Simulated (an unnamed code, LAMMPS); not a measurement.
## Glassy 74SiO2-15ZnO-11Na2O (mol %) (77 atoms) in motion

Wanted: a short trajectory of glassy 74SiO2-15ZnO-11Na2O (mol %) (77 atoms) with its pair distributions.

Main program and level: unnamed code; Kohn-Sham DFT, PBE, PAW (set soft_2), plane waves.

## Step 1: The structure

The cell holds 77 atoms: 20 Si, 4 Zn, 6 Na and 47 O. Its edges and angles: a = 10.161 Å, b = 10.161 Å, c = 10.161 Å, α = 90.0°, β = 90.0°, γ = 90.0°. 77 atoms (20 Si, 4 Zn, 6 Na, 47 O) placed at random at 2.58 g/cm³, melted at 4000 K for 10 ps at fixed volume with the Morse and Coulomb pair potential with partial charges (Pedone, Malavasi, Menziani, Cormack and Segre, J. Phys. Chem. B 110, 11780 (2006)). Quenched from 4000 K to 300 K at 50 K/ps and fixed volume, held 10 ps at zero pressure, then minimised at fixed cell.

Before any run, some limits are plain. The quench rate of 50 K/ps is many orders above laboratory rates, so the cell is likely richer in defects and strain than a real sample. The network of bonds at the start is that of the classical potential that made the cell, and needn't be the one that DFT or experiment would give. Sampling is at Γ alone, for a cell whose shortest periodic width is 10 Å.

## Step 2: The classical run that made the cell

A classical potential makes the cell.

This step: classical MD, Morse and Coulomb pair potential with partial charges (Pedone, Malavasi, Menziani, Cormack and Segre, J. Phys. Chem. B 110, 11780 (2006)) (LAMMPS 22 Jul 2025 - Update 4).

in.lmp reads:

```
# melt-quench of Si20Zn4Na6O47
units metal
atom_style charge
boundary p p p
region box block 0 10.3282 0 10.3282 0 10.3282
create_box 4 box
mass 1 28.0850   # Si
mass 2 65.3800   # Zn
mass 3 22.9898   # Na
mass 4 15.9990   # O
create_atoms 1 random 20 877536 NULL overlap 1.5 maxtry 2000
create_atoms 2 random 4 877543 NULL overlap 1.5 maxtry 2000
create_atoms 3 random 6 877550 NULL overlap 1.5 maxtry 2000
create_atoms 4 random 47 877557 NULL overlap 1.5 maxtry 2000
pair_style hybrid/overlay pedone 5.5 coul/long 8.0
pair_coeff * * coul/long
pair_coeff 1 4 pedone 0.340554 2.006700 2.100000 1   # Si-O
pair_coeff 2 4 pedone 0.001221 3.150679 2.851850 1   # Zn-O
pair_coeff 3 4 pedone 0.023363 1.763867 3.006315 5   # Na-O
pair_coeff 4 4 pedone 0.042395 1.379316 3.618701 22   # O-O
set type 1 charge 2.4
set type 2 charge 1.2
set type 3 charge 0.6
set type 4 charge -1.2
kspace_style pppm 1.0e-4
neigh_modify delay 0 every 1 check yes
thermo_style custom step time temp pe press density
thermo_modify norm yes
timestep 0.002
thermo 100
min_style cg
minimize 1e-4 1e-4 200 2000
reset_timestep 0
velocity all create 4000 877537 mom yes dist gaussian
# [... 14 lines left out ...]
thermo 1666
fix md all npt temp 300 300 0.2 iso 0 0 2
run 5000 post no
unfix md
thermo 100
min_style cg
minimize 0 1e-3 2000 20000
write_dump all custom glass.dump id type xs ys zs modify sort id
```

Run with:

```sh
lmp -in in.lmp -log none -nocite
```

Numbers of over 12 decimals in the logs are rounded to 6 here.

What it wrote:

```text
LAMMPS (22 Jul 2025 - Update 4)
Created orthogonal box = (0 0 0) to (10.3282 10.3282 10.3282)
Created 20 atoms
Created 4 atoms
Created 6 atoms
Created 47 atoms
PPPM initialization ...
  G vector (1/distance) = 0.38732648
  grid = 12 12 12
  estimated relative force accuracy = 4.4280417e-05
   Step          Time           Temp          PotEng         Press         Density
         0   0              0             -4.8982271      330146.39      2.5820274
        90   0.18           0             -14.97805      -11155.276      2.5820274
Minimization stats:
  Stopping criterion = energy tolerance
[... 37 lines left out ...]
     46648   93.296         336.80126     -15.087618     -2343.8365      2.7191457
     48000   96             237.59951     -15.089626      2304.9913      2.7118039
   Step          Time           Temp          PotEng         Press         Density
     48000   96             237.59951     -15.089627      2304.2801      2.7118039
     48017   96.034         237.59951     -15.130364     -2756.2732      2.7118039
Minimization stats:
  Stopping criterion = linesearch alpha is zero
  Energy initial, next-to-last, final =
     -15.0896270076025  -15.1303635089454  -15.1303635089454
  Force two-norm initial, final = 12.853005 0.56578309
  Iterations, force evaluations = 17 89
```

## Step 3: Dynamics at 900 K

A Langevin thermostat couples each atom to a heat bath, at the price of damped dynamics. The time step is 1.0 fs.

input.yaml reads:

```yaml
crystal:
  lattice:
    - [10.16074, 0.0, 0.0]
    - [0.0, 10.16074, 0.0]
    - [0.0, 0.0, 10.16074]
  atoms:
    - { symbol: Si, position: [0.81672, 0.2917, 0.12356] }
    - { symbol: Si, position: [0.80312, 0.99894, 0.42012] }
    - { symbol: Si, position: [0.00701, 0.20473, 0.70402] }
    - { symbol: Si, position: [0.36367, 0.54958, 0.12504] }
    - { symbol: Si, position: [0.15181, 0.69338, 0.94204] }
    - { symbol: Si, position: [0.8241, 0.73745, 0.29664] }
    - { symbol: Si, position: [0.48046, 0.4051, 0.87764] }
    - { symbol: Si, position: [0.10135, 0.71174, 0.44728] }
    - { symbol: Si, position: [0.36322, 0.79415, 0.29117] }
    - { symbol: Si, position: [0.72313, 0.21917, 0.8475] }
    - { symbol: Si, position: [0.96712, 0.89693, 0.64413] }
    - { symbol: Si, position: [0.42462, 0.50694, 0.59315] }
    - { symbol: Si, position: [0.22277, 0.2369, 0.92799] }
    - { symbol: Si, position: [0.76349, 0.732, 0.78521] }
    - { symbol: Si, position: [0.2023, 0.96014, 0.08186] }
    - { symbol: Si, position: [0.71611, 0.55956, 0.52785] }
    - { symbol: Si, position: [0.5512, 0.96589, 0.83525] }
    - { symbol: Si, position: [0.03489, 0.12087, 0.26704] }
    - { symbol: Si, position: [0.99475, 0.43326, 0.49156] }
    - { symbol: Si, position: [0.86821, 0.58525, 0.02575] }
    - { symbol: Zn, position: [0.30963, 0.30738, 0.36547] }
    - { symbol: Zn, position: [0.6187, 0.26255, 0.39152] }
    - { symbol: Zn, position: [0.12352, 0.37654, 0.2023] }
    - { symbol: Zn, position: [0.31331, 0.78639, 0.68429] }
    - { symbol: Na, position: [0.46838, 0.18326, 0.09609] }
    - { symbol: Na, position: [0.44322, 0.06351, 0.50216] }
    - { symbol: Na, position: [0.54781, 0.01696, 0.22831] }
    - { symbol: Na, position: [0.57191, 0.82682, 0.55709] }
    - { symbol: Na, position: [0.60286, 0.78958, 0.07547] }
    - { symbol: Na, position: [0.60836, 0.51342, 0.24544] }
    - { symbol: O, position: [0.08287, 0.82519, 0.56189] }
    - { symbol: O, position: [0.47028, 0.48244, 0.02137] }
    - { symbol: O, position: [0.99886, 0.42335, 0.33726] }
    - { symbol: O, position: [0.52074, 0.97947, 0.98578] }
    - { symbol: O, position: [0.43495, 0.92963, 0.73687] }
    - { symbol: O, position: [0.2291, 0.73961, 0.36048] }
    - { symbol: O, position: [0.94119, 0.20995, 0.17228] }
    - { symbol: O, position: [0.93858, 0.06889, 0.38006] }
    - { symbol: O, position: [0.58088, 0.4794, 0.52206] }
    - { symbol: O, position: [0.65501, 0.83953, 0.82122] }
    - { symbol: O, position: [0.8376, 0.90645, 0.54429] }
    - { symbol: O, position: [0.07812, 0.57056, 0.51453] }
    - { symbol: O, position: [0.37381, 0.28606, 0.89421] }
    - { symbol: O, position: [0.00103, 0.04581, 0.67594] }
    - { symbol: O, position: [0.97039, 0.73178, 0.35317] }
    - { symbol: O, position: [0.81404, 0.67193, 0.15338] }
    - { symbol: O, position: [0.85237, 0.43409, 0.05941] }
    - { symbol: O, position: [0.26014, 0.62566, 0.03897] }
    - { symbol: O, position: [0.77618, 0.63193, 0.9051] }
    - { symbol: O, position: [0.71244, 0.31916, 0.23542] }
    - { symbol: O, position: [0.40012, 0.65718, 0.57207] }
    - { symbol: O, position: [0.90261, 0.80716, 0.75786] }
    - { symbol: O, position: [0.86133, 0.23476, 0.77189] }
    - { symbol: O, position: [0.63885, 0.0955, 0.79342] }
    - { symbol: O, position: [0.02378, 0.30458, 0.58107] }
    - { symbol: O, position: [0.8414, 0.4693, 0.53144] }
    - { symbol: O, position: [0.15735, 0.20444, 0.30769] }
    - { symbol: O, position: [0.71931, 0.65577, 0.65325] }
    - { symbol: O, position: [0.16401, 0.34191, 0.02271] }
    - { symbol: O, position: [0.30613, 0.45227, 0.22886] }
    - { symbol: O, position: [0.12663, 0.22234, 0.80447] }
    - { symbol: O, position: [0.19873, 0.68668, 0.79788] }
    - { symbol: O, position: [0.46186, 0.86924, 0.37805] }
    - { symbol: O, position: [0.08447, 0.99726, 0.18275] }
    - { symbol: O, position: [0.75336, 0.20396, 0.004] }
    - { symbol: O, position: [0.23571, 0.09567, 0.00595] }
    - { symbol: O, position: [0.44592, 0.48749, 0.75131] }
    - { symbol: O, position: [0.01254, 0.63027, 0.98786] }
    - { symbol: O, position: [0.15302, 0.84907, 0.98354] }
    - { symbol: O, position: [0.69315, 0.09814, 0.44958] }
    - { symbol: O, position: [0.33919, 0.39881, 0.52994] }
    - { symbol: O, position: [0.73133, 0.65024, 0.39527] }
    - { symbol: O, position: [0.43743, 0.66946, 0.21081] }
    - { symbol: O, position: [0.62328, 0.34319, 0.85024] }
    - { symbol: O, position: [0.77266, 0.88897, 0.30182] }
    - { symbol: O, position: [0.31324, 0.89474, 0.17537] }
    - { symbol: O, position: [0.458, 0.2033, 0.31668] }
kpoints:
  mp_grid: { grid: [1, 1, 1] }
hamiltonian:
  xc: pbe
scf:
  occupations: { method: fermi_dirac, width: 0.078 }
output:
  forces: true
md:
  timestep: 1.0
  n_steps: 299
  ensemble: nvt_langevin
  temperature: 900
  initial_velocities: maxwell_boltzmann
  seed: 6148
```

Run with:

```sh
dft run input.yaml --threads 4 --pin off --max-ram 8192MiB --backend cpu --events-out ev --progress --plain --runs-dir out
```

What it wrote:

```text
Warning: md: disabling space-group detection — thermal motion breaks the input geometry's symmetry, so no spatial operation reduces the k-mesh or symmetrises the density; time reversal is kept, so that k and −k are solved as one point where they differ and the mesh holds both, and exact exchange and, on two spinor components, a DFT+U term hold to it where the run has them: [...]
Engine: dft, aarch64-unknown-linux-gnu
Pseudopotentials: kind: paw
Pseudopotential: Si, paw, valence charge 4, recommended cutoff 420 eV (normal), Si.paw
Pseudopotential: Zn, paw, valence charge 12, recommended cutoff 420 eV (normal), Zn.paw
Pseudopotential: Na, paw, valence charge 9, recommended cutoff 420 eV (normal), Na.paw
Pseudopotential: O, paw, valence charge 6, recommended cutoff 420 eV (normal), O.paw
[... 5 lines on functional and potentials left out ...]
Crystal: 77 atoms, lattice volume = 1049.001 Å³
Basis set: ecut = 420 eV, 20377 PW (Γ), exchange–correlation on 144×144×144 points (8 copies of the dense FFT grid, shifted against one another)
Bands: 309, of which v1, the nominal top of the filled ones, is band 232 counted from 1 (231 counted from 0)
Symmetry: 1 space group operations
k-points: 1
[... 9 lines on functional and potentials left out ...]
Initial density: superposition of atomic densities (neutral atoms: chi_scale 0, normalization atom), corrected by the library's trained network
Initial wavefunctions: pseudopotential atomic-orbital guess
Functional: x = pbe(κ = 0.804, μ = 0.219515), c = pbe(β = 0.066725)
SCF iter   1: F=—  HF=-61648.830958 eV  |F-HF|=—  |Δ(HF+E_count)|=         —  Δρ=1.96e-3  dr2=5.21e-2  ethr=1.77e-3  ⟨swp⟩=5.0  Hψ=1305  notcnv=0  defer=64
preconditioner: auto → Resta (q_TF=auto, 2.381 Å⁻¹)  ε∞=3.1  [insulator: Δε(μ)=3.081 eV  Ē_g=16.803 eV  σ=0.078 eV  W_gap=1.00  n_scr=250 (ndim 8)  ℏωp=24.4 eV  f_vac=0.175  D(μ)=0.00/eV (n_scr^D=0)  ε∞_Penn≈3.1]
SCF iter   2: F=—  HF=-61648.829093 eV  |F-HF|=—  |Δ(HF+E_count)|=   1.86e-3  Δρ=1.05e-3  dr2=1.52e-2  ethr=1.12e-5  ⟨swp⟩=2.0  Hψ=581  notcnv=0  defer=64
SCF iter   3: F=—  HF=-61648.830071 eV  |F-HF|=—  |Δ(HF+E_count)|=   9.78e-4  Δρ=6.09e-4  dr2=4.38e-3  ethr=3.27e-6  ⟨swp⟩=2.0  Hψ=410  notcnv=0  defer=64
SCF iter   4: F=—  HF=-61648.829308 eV  |F-HF|=—  |Δ(HF+E_count)|=   7.63e-4  Δρ=1.66e-4  dr2=3.87e-4  ethr=9.44e-7  ⟨swp⟩=2.0  Hψ=410  notcnv=0  defer=64
SCF iter   5: F=—  HF=-61648.829358 eV  |F-HF|=—  |Δ(HF+E_count)|=   4.92e-5  Δρ=1.21e-4  dr2=1.29e-4  ethr=8.35e-8  ⟨swp⟩=2.0  Hψ=465  notcnv=0  defer=64
SCF iter   6: F=—  HF=-61648.829319 eV  |F-HF|=—  |Δ(HF+E_count)|=   3.87e-5  Δρ=3.94e-5  dr2=1.50e-5  ethr=2.77e-8  ⟨swp⟩=2.0  Hψ=401  notcnv=0  defer=64
SCF iter   7: F=—  HF=-61648.830418 eV  |F-HF|=—  |Δ(HF+E_count)|=   1.10e-3  Δρ=1.81e-5  dr2=3.11e-6  ethr=3.23e-9  ⟨swp⟩=2.0  Hψ=540  notcnv=0  defer=68
SCF iter   8: F=—  HF=-61648.830419 eV  |F-HF|=—  |Δ(HF+E_count)|=   8.06e-7  Δρ=7.32e-6  dr2=5.77e-7  ethr=6.71e-10  ⟨swp⟩=2.0  Hψ=413  notcnv=0  defer=68
SCF iter   9: F=—  HF=-61648.830419 eV  |F-HF|=—  |Δ(HF+E_count)|=   2.77e-7  Δρ=3.10e-6  dr2=9.46e-8  ethr=1.24e-10  ⟨swp⟩=2.0  Hψ=410  notcnv=0  defer=68
SCF iter  10: F=-61648.830419 eV  HF=-61648.830419 eV  |F-HF|=6.53e-9  |Δ(HF+E_count)|=   2.70e-8  Δρ=1.47e-6  dr2=1.91e-8  ethr=1.66e-11  ⟨swp⟩=4.0  Hψ=901  notcnv=0
SCF 1 converged in 10 iterations: F = -61648.830419 eV  dr2 = 1.91e-8
  greatest PAW one-centre occupation: 0.999 electrons in one spin orbital (limit 2), on the Na atom at site 29 (counted from 0), in its partial waves of l = 0
md step     0: t =     0.00 fs  T =   888.3 K  F+E_penalty+E_count = -61648.83041903 eV  E_kin = 8.841384 eV  (10 SCF iters)
[... from here on, the SCF cycles and remarks between the steps are left out ...]
md step     1: t =     1.00 fs  T =   890.2 K  F+E_penalty+E_count = -61648.91774053 eV  E_kin = 8.860279 eV  (9 SCF iters)
md step     2: t =     2.00 fs  T =   875.5 K  F+E_penalty+E_count = -61648.79748204 eV  E_kin = 8.713995 eV  (9 SCF iters)
md step     3: t =     3.00 fs  T =   834.4 K  F+E_penalty+E_count = -61648.49801629 eV  E_kin = 8.304826 eV  (9 SCF iters)
md step     4: t =     4.00 fs  T =   805.9 K  F+E_penalty+E_count = -61648.06449992 eV  E_kin = 8.020685 eV  (9 SCF iters)
md step     5: t =     5.00 fs  T =   756.7 K  F+E_penalty+E_count = -61647.57397656 eV  E_kin = 7.531673 eV  (7 SCF iters)
md step     6: t =     6.00 fs  T =   714.3 K  F+E_penalty+E_count = -61647.11736950 eV  E_kin = 7.109724 eV  (6 SCF iters)
md step     7: t =     7.00 fs  T =   683.9 K  F+E_penalty+E_count = -61646.76005254 eV  E_kin = 6.806462 eV  (6 SCF iters)
md step     8: t =     8.00 fs  T =   677.1 K  F+E_penalty+E_count = -61646.53015198 eV  E_kin = 6.739262 eV  (7 SCF iters)
md step     9: t =     9.00 fs  T =   669.6 K  F+E_penalty+E_count = -61646.43156979 eV  E_kin = 6.664488 eV  (6 SCF iters)
md step    10: t =    10.00 fs  T =   677.4 K  F+E_penalty+E_count = -61646.44766784 eV  E_kin = 6.742026 eV  (8 SCF iters)
md step    11: t =    11.00 fs  T =   697.6 K  F+E_penalty+E_count = -61646.53182880 eV  E_kin = 6.942741 eV  (6 SCF iters)
md step    12: t =    12.00 fs  T =   700.9 K  F+E_penalty+E_count = -61646.63615276 eV  E_kin = 6.975715 eV  (6 SCF iters)
md step    13: t =    13.00 fs  T =   701.7 K  F+E_penalty+E_count = -61646.71550615 eV  E_kin = 6.984109 eV  (6 SCF iters)
md step    14: t =    14.00 fs  T =   709.3 K  F+E_penalty+E_count = -61646.75380345 eV  E_kin = 7.060114 eV  (6 SCF iters)
md step    15: t =    15.00 fs  T =   700.3 K  F+E_penalty+E_count = -61646.72664631 eV  E_kin = 6.970379 eV  (6 SCF iters)
md step    16: t =    16.00 fs  T =   671.9 K  F+E_penalty+E_count = -61646.63095633 eV  E_kin = 6.687881 eV  (7 SCF iters)
md step    17: t =    17.00 fs  T =   666.3 K  F+E_penalty+E_count = -61646.48904681 eV  E_kin = 6.631942 eV  (6 SCF iters)
md step    18: t =    18.00 fs  T =   677.6 K  F+E_penalty+E_count = -61646.29933936 eV  E_kin = 6.744301 eV  (7 SCF iters)
md step    19: t =    19.00 fs  T =   678.7 K  F+E_penalty+E_count = -61646.07291536 eV  E_kin = 6.755385 eV  (6 SCF iters)
md step    20: t =    20.00 fs  T =   662.4 K  F+E_penalty+E_count = -61645.80760076 eV  E_kin = 6.592628 eV  (8 SCF iters)
md step    21: t =    21.00 fs  T =   631.9 K  F+E_penalty+E_count = -61645.51481189 eV  E_kin = 6.289782 eV  (7 SCF iters)
md step    22: t =    22.00 fs  T =   616.8 K  F+E_penalty+E_count = -61645.20893796 eV  E_kin = 6.138863 eV  (6 SCF iters)
md step    23: t =    23.00 fs  T =   589.7 K  F+E_penalty+E_count = -61644.90876565 eV  E_kin = 5.869596 eV  (6 SCF iters)
[...]
md step   292: t =   292.00 fs  T =   831.8 K  F+E_penalty+E_count = -61644.97115948 eV  E_kin = 8.279234 eV  (6 SCF iters)
md step   293: t =   293.00 fs  T =   860.4 K  F+E_penalty+E_count = -61645.10655580 eV  E_kin = 8.563369 eV  (7 SCF iters)
md step   294: t =   294.00 fs  T =   853.2 K  F+E_penalty+E_count = -61645.18907405 eV  E_kin = 8.492184 eV  (6 SCF iters)
md step   295: t =   295.00 fs  T =   864.8 K  F+E_penalty+E_count = -61645.20390313 eV  E_kin = 8.607698 eV  (6 SCF iters)
md step   296: t =   296.00 fs  T =   869.6 K  F+E_penalty+E_count = -61645.15039874 eV  E_kin = 8.654935 eV  (6 SCF iters)
md step   297: t =   297.00 fs  T =   838.5 K  F+E_penalty+E_count = -61645.02547873 eV  E_kin = 8.345719 eV  (6 SCF iters)
md step   298: t =   298.00 fs  T =   800.9 K  F+E_penalty+E_count = -61644.85305182 eV  E_kin = 7.971044 eV  (7 SCF iters)
md step   299: t =   299.00 fs  T =   797.4 K  F+E_penalty+E_count = -61644.67311877 eV  E_kin = 7.936645 eV  (9 SCF iters)
SCF converged after 9 iterations
Free energy (F): -61644.673119 eV
Harris-Foulkes:  -61644.673119 eV  (|F-HF|=1.37e-8)
Internal energy: -61644.673119 eV  (E = F + TS)
E sigma→0 (E₀):  -61644.673119 eV
Entropy (-TS):   -0.000000 eV (-0.000 meV/atom)
Fermi energy:    5.291331 eV
--- Per-component energies (eV) ---
  E_band       = -2768.521746
  E_kinetic    = 10493.631650
  E_local      = -41515.386022  (includes V_loc(G=0)·N_el)
  E_nonlocal   = 5902.682171
  E_hartree    = 15939.515975
  E_xc         = -5378.933535
  E_vxc        = -5902.441802  (∫ρ·V_xc dr)
  E_paw        = -26629.288796  (= ΣΔE_a)
  E_vpaw       = -3626.157425  (= ΣTr[D̂ρ^β])
  E_aug_tail   = 0.117528  (compensation charges beyond the density's cutoff)
  E_ewald      = -20457.012091
  E_smearing   = -0.000000  (= −TS)
  E_closure    = 0.000000  (closes the sum)
  Σ components = -61644.673119   (vs F -61644.673119, Δ=0.00e0)
--- Forces (eV/Å), atoms counted from 1 ---
  atom   1  Si     1.36526291     1.62495952     1.26887901
  atom   2  Si    -1.47058284     1.47718870    -0.81699493
  atom   3  Si    -1.78224883     2.24832871    -0.92844558
  atom   4  Si    -1.19897082    -0.24230197     1.51722262
  atom   5  Si     0.10641546     1.65834899     4.65562228
  atom   6  Si     1.40527120     1.78047832     3.17071367
  atom   7  Si     0.42717586     2.27586212    -1.49474675
  atom   8  Si    -1.19962260     0.64070861    -2.11097728
  atom   9  Si    -0.40656353     3.46669099    -1.41543487
  atom  10  Si     1.78926012    -2.70619387    -0.78313907
  atom  11  Si     0.30062409    -1.32678386    -1.18660133
  atom  12  Si     0.63763799    -1.70152097     0.26520222
  atom  13  Si     0.44197494     0.51455267    -0.61103275
  atom  14  Si    -1.34794242    -0.95514133    -1.15088692
[...]
atom  76  O      0.97224253    -1.22038298     0.45771571
  atom  77  O     -0.02178896     0.60760309     0.20447694
  max |Σ_I F_I| component: 1.65e-5 eV/Å
--- MD trajectory: 299 steps, t = 0.0 → 299.0 fs ---
  final state: T = 797.4 K   F+E_penalty+E_count = -61644.67311877 eV   E_kin = 7.936645 eV
```

The job ended after 26 min (4 threads of Arm Neoverse V2, shared host; peak memory 1.3 GiB; 1.6 h of CPU time).

The column dr2 measures how far the density is from self-consistency, as an energy; F and HF (Harris–Foulkes) agree once it is small.

The program notes that it switched symmetry off.

The trajectory, sampled:

```
time (fs)  T (K)  potential (meV/atom)
      0.0    888                   0.0
     20.0    662                  39.3
     40.0    630                  56.5
     60.0    831                  42.0
     80.0    660                  71.9
    100.0    870                  63.6
    120.0    900                  57.3
    140.0    834                  66.4
    159.0    918                  67.7
    179.0    955                  77.8
    199.0    791                  91.6
    219.0    749                  83.4
    239.0    820                  59.6
    259.0    889                  62.1
    279.0    772                  72.7
    299.0    797                  54.0
```

Mean square displacement from the first frame to the last: Si 0.054 Å², Zn 0.17 Å², Na 0.80 Å², O 0.11 Å².

[end of part 1 of 2]

[Logs are printed without paths, hosts, clocks, repeated set-up lines and the standing remarks that a program may print on its own settings, such as how far it seeks lower states.]

[Hosts, paths, dates, database ids (printed as entryN), source tags and the programs' standing remarks are cut or masked in the printed files.]
